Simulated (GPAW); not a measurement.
An input for GPAW 26.7.0 (RbBr (Fm-3m)):

```python
import json
import numpy as np
from gpaw.mpi import world
from gpaw.response.g0w0 import G0W0

gw = G0W0('full.gpw',
    filename='gw',
    kpts=[0],
    bands=(6, 10),
    ecut=175,
    nbands=423,
    integrate_gamma='WS',
    mpa={'npoles': 3, 'wrange': [0, 60], 'varpi': 20.0, 'eta0': 0.01, 'eta_rest': 1.0, 'alpha': 1})
gw.calculate()
res = {mode: {k: v for k, v in r.items() if k != 'sigma_eskwn'}
       for mode, r in gw.all_results.items()}

if world.rank == 0:
    with open('result.json', 'w') as f:
        json.dump(res, f, default=lambda x: x.tolist())
```

The database entry behind the starting cell differs from later determinations by our own check (about 0.5 % short), so it need not match the best structure at ambient conditions.

```sh
mpirun -n 4 gpaw python run.py
```

The stored states that it reads are on a 4×4×4 mesh. The structure is cubic, space group Fm-3m (No. 225). The conventional cell has a = 6.854 Å, b = 6.854 Å, c = 6.854 Å, α = 90.00°, β = 90.00°, γ = 90.00°. Nearest to Rb lie 6 Br at 3.43 Å. Nearest to Br lie 6 Rb at 3.43 Å. Farther neighbours and most contacts between anions are not listed.

Question: Estimate wall time and host memory on 4 MPI ranks of Intel Xeon Platinum 8259CL at 2.50GHz (Skylake/Cascade Lake), shared host.

It took 11 min; on shared hardware allow 5.5 min to 22 min. Peak host memory was 2.1 GiB.

The screening grows as filled bands × empty bands × pairs of k points, times the square of the screening basis for the matrix.

[Paths, hosts, dates, memory and timing lines, banners, echoed tables and standing remarks are left out of the program output.]

[Logs are printed without paths, hosts, clocks, repeated set-up lines and the standing remarks that a program may print on its own settings, such as how far it seeks lower states.]

[Runs of the session that timed out or met a known fault of the program may be left out.]

[Hosts, paths, dates, database ids (printed as entryN), source tags and the programs' standing remarks are cut or masked in the printed files.]
